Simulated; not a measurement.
# CrO2: which magnetic order is lowest

A self-consistent run ends on one state, which hangs on the start. Several orders of CrO2 are therefore started and their energies compared.

Calculated with an electronic-structure code; PBE with U = 3.5 eV on Cr d; plane-wave spin-polarised DFT, collinear, PAW, self-consistent single point; PAW set soft_1.

**1. The structure**

It takes space group P4_2/mnm (No. 136, tetragonal). Conventional cell: a = 4.421 Å, b = 4.421 Å, c = 2.917 Å, α = 90.00°, β = 90.00°, γ = 90.00°. Nearest to Cr lie 6 O at 1.88 to 1.92 Å. Nearest to O lie 3 Cr at 1.88 to 1.92 Å. Farther neighbours and most contacts between anions are not listed.

Coordinates:

```cif
data_structure
_symmetry_space_group_name_H-M 'P 1'
_symmetry_Int_Tables_number 1
_cell_length_a 4.4210
_cell_length_b 4.4210
_cell_length_c 2.9170
_cell_angle_alpha 90.000
_cell_angle_beta 90.000
_cell_angle_gamma 90.000
_cell_volume 57.01
loop_
_atom_site_label
_atom_site_type_symbol
_atom_site_fract_x
_atom_site_fract_y
_atom_site_fract_z
_atom_site_occupancy
Cr1 Cr 0.00000 0.00000 0.00000 1
Cr2 Cr 0.50000 0.50000 0.50000 1
O3 O 0.30100 0.30100 0.00000 1
O4 O 0.19900 0.80100 0.50000 1
O5 O 0.69900 0.69900 0.00000 1
O6 O 0.80100 0.19900 0.50000 1
```

**2. Start 1: ferro ++**

The first start has every moment pointing the same way.

Contents of input.yaml:

```yaml
crystal:
  lattice:
    - [4.421, 0.0, 0.0]
    - [0.0, 4.421, 0.0]
    - [0.0, 0.0, 2.917]
  atoms:
    - { symbol: Cr, position: [0.0, 0.0, 0.0], spin: 3.0 }
    - { symbol: Cr, position: [0.5, 0.5, 0.5], spin: 3.0 }
    - { symbol: O, position: [0.301, 0.301, 0.0] }
    - { symbol: O, position: [0.199, 0.801, 0.5] }
    - { symbol: O, position: [0.699, 0.699, 0.0] }
    - { symbol: O, position: [0.801, 0.199, 0.5] }
magnetization:
  spin_polarized: true
kpoints:
  mp_grid: { grid: [8, 8, 8] }
hamiltonian:
  xc: pbe
  hubbard:
    sites: [{ species: Cr, l: d, u_eff: 3.5 }]
    projectors: ortho-atomic
  pseudopotentials: { kind: paw, paw: { folder: soft_1 } }
scf:
  occupations: { method: fermi_dirac, width: 0.05 }
checkpoint:
  write: ground.run
  compress: false
  write_wavefunctions: false
  write_every: 100000
```

Started as:

```bash
> dft run input.yaml --threads 4 --pin off --max-ram 15360MiB --backend cpu --events-out ev --progress --plain --runs-dir out
```

Numbers of over 12 decimals in the logs are rounded to 6 here.

Log:

```text
Engine: dft, aarch64-unknown-linux-gnu
Pseudopotentials: kind: paw
Pseudopotential: Cr, paw, valence charge 14, recommended cutoff 420 eV (normal), soft_1/Cr.paw
Pseudopotential: O, paw, valence charge 6, recommended cutoff 420 eV (normal), soft_1/O.paw
Functional definition: PBE
  parameter kappa = 0.804
  parameter beta = 0.066725
  exchange = pbe_x(kappa = kappa, mu = beta*pi^2/3)
  correlation = pbe_c(beta = beta)
Crystal: 6 atoms, lattice volume = 57.013 Å³
Basis set: ecut = 420 eV, 1121 PW (Γ)
Bands: 35, of which v1, the nominal top of the filled ones, is band 26 counted from 1 (25 counted from 0)
Symmetry: 16 space group operations
Space group: P42/mnm (ITA 136), of the structure as read, at distance tolerance 3.8e-5 Å
Magnetic group: BNS 136.495 (UNI 1155), of the structure as read, at distance tolerance 3.8e-5 Å
k-points: 75 of 512
Non-local potential: Cr, projectors of the file, l = 0: 3, l = 1: 2, l = 2: 3, l = 3: 1
Non-local potential: O, projectors of the file, l = 0: 2, l = 1: 2, l = 2: 1
PAW form: soft (Blöchl's): semilocal exchange-correlation on the pseudo side does not see the compensation charge
PAW one-centre angular grid: Cr, 590 points (default); XC on 64 Gauss nodes
PAW one-centre angular grid: O, 110 points (default); XC on 64 Gauss nodes
Initial density: superposition of atomic densities (chi_scale 0.1, normalization cell, long waves kept (reshape's long-wave potential 0.00 eV rms))
Starting moments: Σ|m| = 6 μB on 2 of 6 sites
Initial wavefunctions: pseudopotential atomic-orbital guess
Functional: x = pbe(κ = 0.804, μ = 0.219515), c = pbe(β = 0.066725)
SCF iter   1: F=—  HF=-9019.063786 eV  |F-HF|=—  |Δ(HF+E_count)|=         —  Δρ=8.32e-2 (↑8.32e-2 ↓6.52e-2)  dr2=4.80e0  dr2_m=1.74e0  M=4.000 μB ∫|m|=5.753 μB  β_m=0.30  ethr=3.10e-3  ⟨swp⟩=5.2  Hψ=17275  notcnv=0  defer=6
preconditioner: auto → Kerker (q_TF=auto, 2.687 Å⁻¹)  [metal: Δε(μ)=0.031 eV  Ē_g=11.509 eV  σ=0.050 eV  W_gap=0.15  n_scr=18 (ndim 8)  ℏωp=29.5 eV  f_vac=0.000  D(μ)=1.64/eV (n_scr^D=10)]
spin=Collinear: Kerker preconditioning applied to the charge; magnetization (m = ρ↑ − ρ↓) channel mixes plain (no charge-response kernel on spin).
SCF iter   2: F=—  HF=-9019.732672 eV  |F-HF|=—  |Δ(HF+E_count)|=   6.69e-1  Δρ=4.51e-2 (↑4.51e-2 ↓4.21e-2)  dr2=6.68e-1  dr2_m=7.56e-1  M=4.000 μB ∫|m|=6.050 μB  β_m=0.30  ethr=3.10e-3  ⟨swp⟩=2.8  Hψ=10285  notcnv=0  defer=143
SCF iter   3: F=—  HF=-9020.298540 eV  |F-HF|=—  |Δ(HF+E_count)|=   5.66e-1  Δρ=3.17e-2 (↑3.17e-2 ↓2.92e-2)  dr2=2.03e-1  dr2_m=3.89e-1  M=4.000 μB ∫|m|=6.110 μB  β_m=0.30  ethr=1.29e-3  ⟨swp⟩=2.0  Hψ=6650  notcnv=0  defer=149
SCF iter   4: F=—  HF=-9020.599990 eV  |F-HF|=—  |Δ(HF+E_count)|=   3.01e-1  Δρ=2.11e-2 (↑2.11e-2 ↓1.94e-2)  dr2=1.97e-2  dr2_m=2.08e-1  M=4.000 μB ∫|m|=6.118 μB  β_m=0.30  ethr=3.90e-4  ⟨swp⟩=2.4  Hψ=9488  notcnv=0  defer=149
SCF iter   5: F=—  HF=-9020.767168 eV  |F-HF|=—  |Δ(HF+E_count)|=   1.67e-1  Δρ=1.56e-2 (↑1.56e-2 ↓1.46e-2)  dr2=5.33e-3  dr2_m=1.17e-1  M=4.000 μB ∫|m|=6.092 μB  β_m=0.30  ethr=3.79e-5  ⟨swp⟩=2.5  Hψ=9457  notcnv=0  defer=150
SCF iter   6: F=—  HF=-9020.866420 eV  |F-HF|=—  |Δ(HF+E_count)|=   9.93e-2  Δρ=1.15e-2 (↑1.05e-2 ↓1.15e-2)  dr2=7.88e-3  dr2_m=6.22e-2  M=4.000 μB ∫|m|=6.106 μB  β_m=1.00  ethr=1.03e-5  ⟨swp⟩=2.0  Hψ=10438  notcnv=0  defer=153
SCF iter   7: F=—  HF=-9020.939130 eV  |F-HF|=—  |Δ(HF+E_count)|=   7.27e-2  Δρ=3.60e-3 (↑3.60e-3 ↓2.06e-3)  dr2=1.02e-2  dr2_m=1.54e-3  M=4.000 μB ∫|m|=6.104 μB  β_m=0.30  ethr=1.03e-5  ⟨swp⟩=2.0  Hψ=10381  notcnv=0  defer=154
SCF iter   8: F=—  HF=-9020.962386 eV  |F-HF|=—  |Δ(HF+E_count)|=   2.33e-2  Δρ=2.14e-3 (↑2.14e-3 ↓1.22e-3)  dr2=7.45e-4  dr2_m=1.33e-3  M=4.000 μB ∫|m|=6.094 μB  β_m=0.30  ethr=1.03e-5  ⟨swp⟩=2.0  Hψ=8871  notcnv=0  defer=154
Mixer restart at iter 8: flushing history
spin-set hold released at iteration 8 (site moments contracting): the magnetisation degrees of freedom join the quasi-Newton model from the next iteration; the mixer history was flushed
SCF iter   9: F=—  HF=-9020.977134 eV  |F-HF|=—  |Δ(HF+E_count)|=   1.47e-2  Δρ=2.11e-3 (↑2.11e-3 ↓1.14e-3)  dr2=4.64e-4  dr2_m=1.33e-3  M=4.000 μB ∫|m|=6.078 μB  β_m=0.64  ethr=1.43e-6  ⟨swp⟩=2.6  Hψ=8319  notcnv=0  defer=155
SCF iter  10: F=—  HF=-9020.999779 eV  |F-HF|=—  |Δ(HF+E_count)|=   2.26e-2  Δρ=1.39e-3 (↑1.39e-3 ↓8.57e-4)  dr2=1.51e-4  dr2_m=6.34e-4  M=4.000 μB ∫|m|=6.006 μB  β_m=0.82  ethr=8.92e-7  ⟨swp⟩=2.0  Hψ=9969  notcnv=0  defer=155
SCF iter  11: F=—  HF=-9021.000446 eV  |F-HF|=—  |Δ(HF+E_count)|=   6.67e-4  Δρ=8.22e-4 (↑8.22e-4 ↓6.77e-4)  dr2=1.07e-3  dr2_m=1.82e-5  M=4.000 μB ∫|m|=5.987 μB  β_m=0.65  ethr=2.90e-7  ⟨swp⟩=2.0  Hψ=9438  notcnv=0  defer=155
SCF iter  12: F=—  HF=-9021.000292 eV  |F-HF|=—  |Δ(HF+E_count)|=   1.54e-4  Δρ=3.90e-4 (↑3.90e-4 ↓9.01e-5)  dr2=4.65e-5  dr2_m=2.83e-5  M=4.000 μB ∫|m|=5.979 μB  β_m=0.72  ethr=2.90e-7  ⟨swp⟩=2.0  Hψ=9035  notcnv=0  defer=155
SCF iter  13: F=—  HF=-9021.000302 eV  |F-HF|=—  |Δ(HF+E_count)|=   1.02e-5  Δρ=1.55e-4 (↑1.55e-4 ↓4.56e-5)  dr2=5.59e-6  dr2_m=5.03e-6  M=4.000 μB ∫|m|=5.975 μB  β_m=0.86  ethr=8.94e-8  ⟨swp⟩=2.3  Hψ=7602  notcnv=0  defer=155
SCF iter  14: F=—  HF=-9021.000308 eV  |F-HF|=—  |Δ(HF+E_count)|=   5.40e-6  Δρ=6.24e-5 (↑6.24e-5 ↓1.38e-5)  dr2=2.75e-6  dr2_m=4.06e-7  M=4.000 μB ∫|m|=5.971 μB  β_m=0.93  ethr=1.07e-8  ⟨swp⟩=2.2  Hψ=7892  notcnv=0  defer=155
SCF iter  15: F=-9021.000308 eV  HF=-9021.000308 eV  |F-HF|=1.38e-8  |Δ(HF+E_count)|=   1.46e-7  Δρ=8.30e-6 (↑8.30e-6 ↓3.23e-6)  dr2=4.41e-8  dr2_m=5.64e-9  M=4.000 μB ∫|m|=5.971 μB  ethr=1.92e-10  ⟨swp⟩=1.5  Hψ=14474  notcnv=0
SCF 1 converged in 15 iterations: F = -9021.000308 eV  dr2 = 4.41e-8
  greatest PAW one-centre occupation: 1.001 electrons in one spin orbital (limit 2), on the Cr atom at site 1 (counted from 0), in its partial waves of l = 0
SCF converged after 15 iterations
Magnetization: 4.0000 μB (28.0000 up, 24.0000 down)
Absolute magnetization: 5.9708 μB (∫|ρ↑−ρ↓|, with the PAW one-centre terms)
Spin contamination: 0.4799 ħ² per cell (⟨S²⟩ above its minimum at these occupations)
Per-site moments (μB) at R_I (Å): [(1.982736, 0.776294), (1.982736, 0.776294), (-0.220485, 0.776294), (-0.220485, 0.776294), (-0.220485, 0.776294), (-0.220485, 0.776294)]
Free energy (F): -9021.000308 eV
Harris-Foulkes:  -9021.000308 eV  (|F-HF|=1.38e-8)
Internal energy: -9020.991727 eV  (E = F + TS)
E sigma→0 (E₀):  -9020.996017 eV
Entropy (-TS):   -0.008581 eV (-1.430 meV/atom)
Fermi energy:    10.337515 eV
--- Per-component energies (eV) ---
  E_band       = -508.925831
  E_kinetic    = 1269.706668
  E_local      = -4250.091784  (includes V_loc(G=0)·N_el)
  E_nonlocal   = 295.062983
  E_hartree    = 1771.258286
  E_xc         = -515.824262
  E_vxc        = -657.276330  (∫ρ·V_xc dr)
  E_hubbard    = 5.400082  (on-site DFT+U / exact-exchange correction)
  E_vhub       = -4.359196  (the Hubbard potential's part of the band-sum identity)
  E_paw        = -3084.366613  (= ΣΔE_a)
  E_vpaw       = -704.482164  (= ΣTr[D̂ρ^β])
  E_aug_tail   = 0.005365  (compensation charges beyond the density's cutoff)
  E_ewald      = -4512.142452
  E_smearing   = -0.008581  (= −TS)
  E_closure    = -0.000000  (closes the sum)
  Σ components = -9021.000308   (vs F -9021.000308, Δ=0.00e0)
Occupation matrices written to <dir>
```

The job ended after 5.7 s (4 threads of Arm Neoverse V2, shared host; peak memory 0.55 GiB).

In the SCF lines HF is the Harris–Foulkes energy and dr2 the Hartree energy of the density residual, in eV; the loop may stop once dr2 is under the threshold and the program's other checks hold. Hψ counts applications of the Hamiltonian.

Site moment by atom:

```tsv
atom	site moment (μB)
Cr1	1.98
Cr2	1.98
O3	-0.22
O4	-0.22
O5	-0.22
O6	-0.22
```

The run ends ferromagnetic, with moments up to 1.98 μB.

**3. Order 2, typed as antiferro q=(0,1/2,1/2) +−+−**

Wavevectors q are in fractions of the reciprocal vectors of the first cell as typed.

Opposed moments come next; the k mesh has the same density, so that energies compare.

To compare like with like, the orbital state of the lowest run so far is carried over.

This order needs a doubled cell of 12 atoms.

Contents of input.yaml:

```yaml
crystal:
  lattice:
    - [4.421, 0.0, 0.0]
    - [0.0, 8.842, 0.0]
    - [0.0, 4.421, 2.917]
  atoms:
    - { symbol: Cr, position: [0.0, 0.0, 0.0], spin: 3.0 }
    - { symbol: Cr, position: [0.0, 0.5, 0.0], spin: -3.0 }
    - { symbol: Cr, position: [0.5, 0.0, 0.5], spin: 3.0 }
    - { symbol: Cr, position: [0.5, 0.5, 0.5], spin: -3.0 }
    - { symbol: O, position: [0.301, 0.1505, 0.0] }
    - { symbol: O, position: [0.301, 0.6505, 0.0] }
    - { symbol: O, position: [0.199, 0.1505, 0.5] }
    - { symbol: O, position: [0.199, 0.6505, 0.5] }
    - { symbol: O, position: [0.699, 0.3495, 0.0] }
    - { symbol: O, position: [0.699, 0.8495, 0.0] }
    - { symbol: O, position: [0.801, 0.8495, 0.5] }
    - { symbol: O, position: [0.801, 0.3495, 0.5] }
magnetization:
  spin_polarized: true
kpoints:
  mp_grid: { grid: [8, 4, 8] }
hamiltonian:
  xc: pbe
  hubbard:
    occupation_matrices:
      a0_more:
        matrix:
          - [0.8135, 0.0, 0.0, 0.0, 0.2506]
          - [0.0, 0.6437, 0.24, 0.0, 0.0]
          - [0.0, 0.24, 0.6437, 0.0, 0.0]
          - [0.0, 0.0, 0.0, 0.6902, 0.0]
          - [0.2506, 0.0, 0.0, 0.0, 0.6011]
      a0_less:
        matrix:
          - [0.1511, 0.0, 0.0, 0.0, -0.0978]
          - [0.0, 0.2087, -0.0891, 0.0, 0.0]
          - [0.0, -0.0891, 0.2087, 0.0, 0.0]
          - [0.0, 0.0, 0.0, 0.1313, 0.0]
          - [-0.0978, 0.0, 0.0, 0.0, 0.2393]
      a1_more:
        matrix:
          - [0.8135, 0.0, 0.0, 0.0, -0.2506]
          - [0.0, 0.6437, -0.24, 0.0, 0.0]
          - [0.0, -0.24, 0.6437, 0.0, 0.0]
          - [0.0, 0.0, 0.0, 0.6902, 0.0]
          - [-0.2506, 0.0, 0.0, 0.0, 0.6011]
      a1_less:
        matrix:
          - [0.1511, 0.0, 0.0, 0.0, 0.0978]
          - [0.0, 0.2087, 0.0891, 0.0, 0.0]
          - [0.0, 0.0891, 0.2087, 0.0, 0.0]
          - [0.0, 0.0, 0.0, 0.1313, 0.0]
          - [0.0978, 0.0, 0.0, 0.0, 0.2393]
    sites:
      - { site: 0, l: d, u_eff: 3.5, starting_ns: [{ spin: up, occupation_matrix: a0_more }, { spin: down, occupation_matrix: a0_less }] }
      - { site: 1, l: d, u_eff: 3.5, starting_ns: [{ spin: up, occupation_matrix: a0_less }, { spin: down, occupation_matrix: a0_more }] }
      - { site: 2, l: d, u_eff: 3.5, starting_ns: [{ spin: up, occupation_matrix: a1_more }, { spin: down, occupation_matrix: a1_less }] }
      - { site: 3, l: d, u_eff: 3.5, starting_ns: [{ spin: up, occupation_matrix: a1_less }, { spin: down, occupation_matrix: a1_more }] }
    projectors: ortho-atomic
  pseudopotentials: { kind: paw, paw: { folder: soft_1 } }
scf:
  occupations: { method: fermi_dirac, width: 0.05 }
  lower_state_search: "off"
checkpoint:
  write: ground.run
  compress: false
  write_wavefunctions: false
  write_every: 100000
```

Log:

```text
[...]
Crystal: 12 atoms, lattice volume = 114.027 Å³
Basis set: ecut = 420 eV, 2241 PW (Γ)
Bands: 70, of which v1, the nominal top of the filled ones, is band 52 counted from 1 (51 counted from 0)
Symmetry: 4 space group operations
[...]
k-points: 90 of 256
[...]
Starting moments: Σ|m| = 12 μB on 4 of 12 sites
Starting magnetic order: antiferromagnet; a translation exchanges its spin sublattices: spin-degenerate at every k-point
[...]
SCF iter   1: F=—  HF=-18040.084055 eV  |F-HF|=—  |Δ(HF+E_count)|=         —  Δρ=8.78e-2 (↑8.78e-2 ↓8.78e-2)  dr2=1.53e1  dr2_m=4.30e0  M=0.000 μB ∫|m|=9.794 μB  β_m=0.30  ethr=3.10e-3  ⟨swp⟩=4.5  Hψ=18320  notcnv=0  defer=236
[...]
SCF iter  18: F=-18041.182062 eV  HF=-18041.182062 eV  |F-HF|=9.20e-9  |Δ(HF+E_count)|=   3.21e-8  Δρ=1.95e-6 (↑1.95e-6 ↓1.95e-6)  dr2=2.06e-8  dr2_m=6.53e-10  M=0.000 μB ∫|m|=9.892 μB  ethr=9.62e-11  ⟨swp⟩=1.0  Hψ=14732  notcnv=0
SCF 1 converged in 18 iterations: F = -18041.182062 eV  dr2 = 2.06e-8
[...]
SCF converged after 18 iterations
Magnetization: 0.0000 μB (52.0000 up, 52.0000 down)
Absolute magnetization: 9.9103 μB (∫|ρ↑−ρ↓|, with the PAW one-centre terms)
[...]
Per-site moments (μB) at R_I (Å): [(1.801804, 0.776294), (-1.801804, 0.776294), (1.801804, 0.776294), (-1.801804, 0.776294), (-0.087206, 0.776294), (0.087206, 0.776294), (-0.087206, 0.776294), (0.087206, 0.776294), (0.087206, 0.776294), (-0.087206, 0.776294), (-0.087206, 0.776294), (0.087206, 0.776294)]
Free energy (F): -18041.182062 eV
[...]
Internal energy: -18041.174136 eV  (E = F + TS)
E sigma→0 (E₀):  -18041.178099 eV
Entropy (-TS):   -0.007927 eV (-0.661 meV/atom)
Fermi energy:    10.137668 eV
[...]
--- Specified on-site occupations, and those of the state reported ---
  electrons in the specified blocks: 17.3252 specified, 17.2015 found
  site 0 (l=d) ↑: largest change of an orbital's occupation 0.1857; electrons 3.3922 specified, 3.2427 found; spectral distance 0.1962
[...]
site 3 (l=d) ↓: largest change of an orbital's occupation 0.1857; electrons 3.3922 specified, 3.2427 found; spectral distance 0.1962
[...]
Occupation matrices written to <dir>
```

The job ended after 19 s (4 threads; peak memory 1.3 GiB).

Site moment by atom:

```tsv
atom	site moment (μB)
Cr1	1.80
Cr2	-1.80
Cr3	1.80
Cr4	-1.80
O5	-0.09
O6	0.09
O7	-0.09
O8	0.09
O9	0.09
O10	-0.09
O11	-0.09
O12	0.09
```

The run ends antiferromagnetic, with moments up to 1.80 μB, 68.2 meV an atom above the first run in free energy.

**4. Run 3 (antiferro q=(1/2,1/2,1/2) +−+−)**

A self-consistent run from these starting moments shows which magnetic state they lead to.

To compare like with like, the orbital state of the lowest run so far is carried over.

The cell is doubled to 12 atoms to hold this order.

This run holds the same structure in another cell (a 4.421 → 8.842 Å, b 8.842 → 6.252 Å, α 33.4 → 53.8°, β 90.0 → 33.4°, γ 90.0 → 45.0°).

input.yaml, the sections that differ from step 3:

```yaml
crystal:
  lattice:
    - [8.842, 0.0, 0.0]
    - [4.421, 4.421, 0.0]
    - [4.421, 0.0, 2.917]
  atoms:
    - { symbol: Cr, position: [0.0, 0.0, 0.0], spin: 3.0 }
    - { symbol: Cr, position: [0.5, 0.0, 0.0], spin: -3.0 }
    - { symbol: Cr, position: [0.75, 0.5, 0.5], spin: 3.0 }
    - { symbol: Cr, position: [0.25, 0.5, 0.5], spin: -3.0 }
    - { symbol: O, position: [0.0, 0.301, 0.0] }
    - { symbol: O, position: [0.5, 0.301, 0.0] }
    - { symbol: O, position: [0.449, 0.801, 0.5] }
    - { symbol: O, position: [0.949, 0.801, 0.5] }
    - { symbol: O, position: [0.0, 0.699, 0.0] }
    - { symbol: O, position: [0.5, 0.699, 0.0] }
    - { symbol: O, position: [0.051, 0.199, 0.5] }
    - { symbol: O, position: [0.551, 0.199, 0.5] }
kpoints:
  mp_grid: { grid: [4, 8, 8] }
# magnetization, hamiltonian, scf, checkpoint: as in step 3
```

Log:

```text
[...]
Crystal: 12 atoms, lattice volume = 114.027 Å³
Basis set: ecut = 420 eV, 2209 PW (Γ)
Bands: 70, of which v1, the nominal top of the filled ones, is band 52 counted from 1 (51 counted from 0)
Symmetry: 8 space group operations
[...]
k-points: 39 of 256 (time reversal used)
[...]
Starting moments: Σ|m| = 12 μB on 4 of 12 sites
[...]
Free energy (F): -18041.200256 eV
[...]
Internal energy: -18041.194040 eV  (E = F + TS)
E sigma→0 (E₀):  -18041.197148 eV
Entropy (-TS):   -0.006216 eV (-0.518 meV/atom)
Fermi energy:    10.090175 eV
[...]
--- Specified on-site occupations, and those of the state reported ---
  electrons in the specified blocks: 17.3252 specified, 17.2035 found
[...]
Occupation matrices written to <dir>
[key lines of the parts left out:]
SCF converged after 15 iterations
Magnetization: 0.0000 μB (52.0000 up, 52.0000 down)
```

It took 11 s on 4 threads; peak memory 0.77 GiB; 43 s of CPU time.

Site moment by atom:

```tsv
atom	site moment (μB)
Cr1	1.81
Cr2	-1.81
Cr3	1.81
Cr4	-1.81
O5	-0.09
O6	0.09
O7	-0.09
O8	0.09
O9	-0.09
O10	0.09
O11	-0.09
O12	0.09
```

The run ends antiferromagnetic, with moments up to 1.81 μB, 66.7 meV an atom above the first run in free energy.

**5. Start 4: antiferro q=(0,1/2,0) +−+−**

The density is converged from the given moments; the state reached depends on that start.

The shells start from the occupation matrices of the lowest run so far, in the hope that the orders share one orbital state.

This order needs a doubled cell of 12 atoms.

This run holds the same structure in another cell (a 8.842 → 4.421 Å, b 6.252 → 8.842 Å, c 5.297 → 2.917 Å, α 53.8 → 90.0°, β 33.4 → 90.0°, γ 45.0 → 90.0°).

input.yaml, the sections that differ from step 4:

```yaml
crystal:
  lattice:
    - [4.421, 0.0, 0.0]
    - [0.0, 8.842, 0.0]
    - [0.0, 0.0, 2.917]
  atoms:
    - { symbol: Cr, position: [0.0, 0.0, 0.0], spin: 3.0 }
    - { symbol: Cr, position: [0.0, 0.5, 0.0], spin: -3.0 }
    - { symbol: Cr, position: [0.5, 0.25, 0.5], spin: 3.0 }
    - { symbol: Cr, position: [0.5, 0.75, 0.5], spin: -3.0 }
    - { symbol: O, position: [0.301, 0.1505, 0.0] }
    - { symbol: O, position: [0.301, 0.6505, 0.0] }
    - { symbol: O, position: [0.199, 0.4005, 0.5] }
    - { symbol: O, position: [0.199, 0.9005, 0.5] }
    - { symbol: O, position: [0.699, 0.3495, 0.0] }
    - { symbol: O, position: [0.699, 0.8495, 0.0] }
    - { symbol: O, position: [0.801, 0.0995, 0.5] }
    - { symbol: O, position: [0.801, 0.5995, 0.5] }
kpoints:
  mp_grid: { grid: [8, 4, 8] }
# magnetization, hamiltonian, scf, checkpoint: as in step 4
```

Log:

```text
[...]
Crystal: 12 atoms, lattice volume = 114.027 Å³
Basis set: ecut = 420 eV, 2223 PW (Γ)
Bands: 70, of which v1, the nominal top of the filled ones, is band 52 counted from 1 (51 counted from 0)
Symmetry: 4 space group operations
[...]
k-points: 75 of 256 (time reversal used)
[...]
Starting moments: Σ|m| = 12 μB on 4 of 12 sites
[...]
Free energy (F): -18041.465452 eV
[...]
Internal energy: -18041.450973 eV  (E = F + TS)
E sigma→0 (E₀):  -18041.458213 eV
Entropy (-TS):   -0.014480 eV (-1.207 meV/atom)
Fermi energy:    10.098645 eV
[...]
--- Specified on-site occupations, and those of the state reported ---
  electrons in the specified blocks: 17.3252 specified, 17.3136 found
[...]
Occupation matrices written to <dir>
[key lines of the parts left out:]
SCF converged after 16 iterations
Magnetization: 0.0000 μB (52.0000 up, 52.0000 down)
```

The job ended after 25 s (4 threads; peak memory 1.1 GiB; 98 s of CPU time).

The run ends antiferromagnetic, with moments up to 1.90 μB, 44.6 meV an atom above the first run in free energy.

(Part 1 of 2 ends here.)

[Logs and program files are shortened in this print: banners, set-up blocks, solver, clock and traceback lines can be left out without a mark of their own.]

[Logs are printed without paths, hosts, clocks, repeated set-up lines and the standing remarks that a program may print on its own settings, such as how far it seeks lower states.]

[Hosts, paths, dates, database ids (printed as entryN), source tags and the programs' standing remarks are cut or masked in the printed files.]

[Where a cell is said to come from a database of computed structures, the database is the Materials Project.]
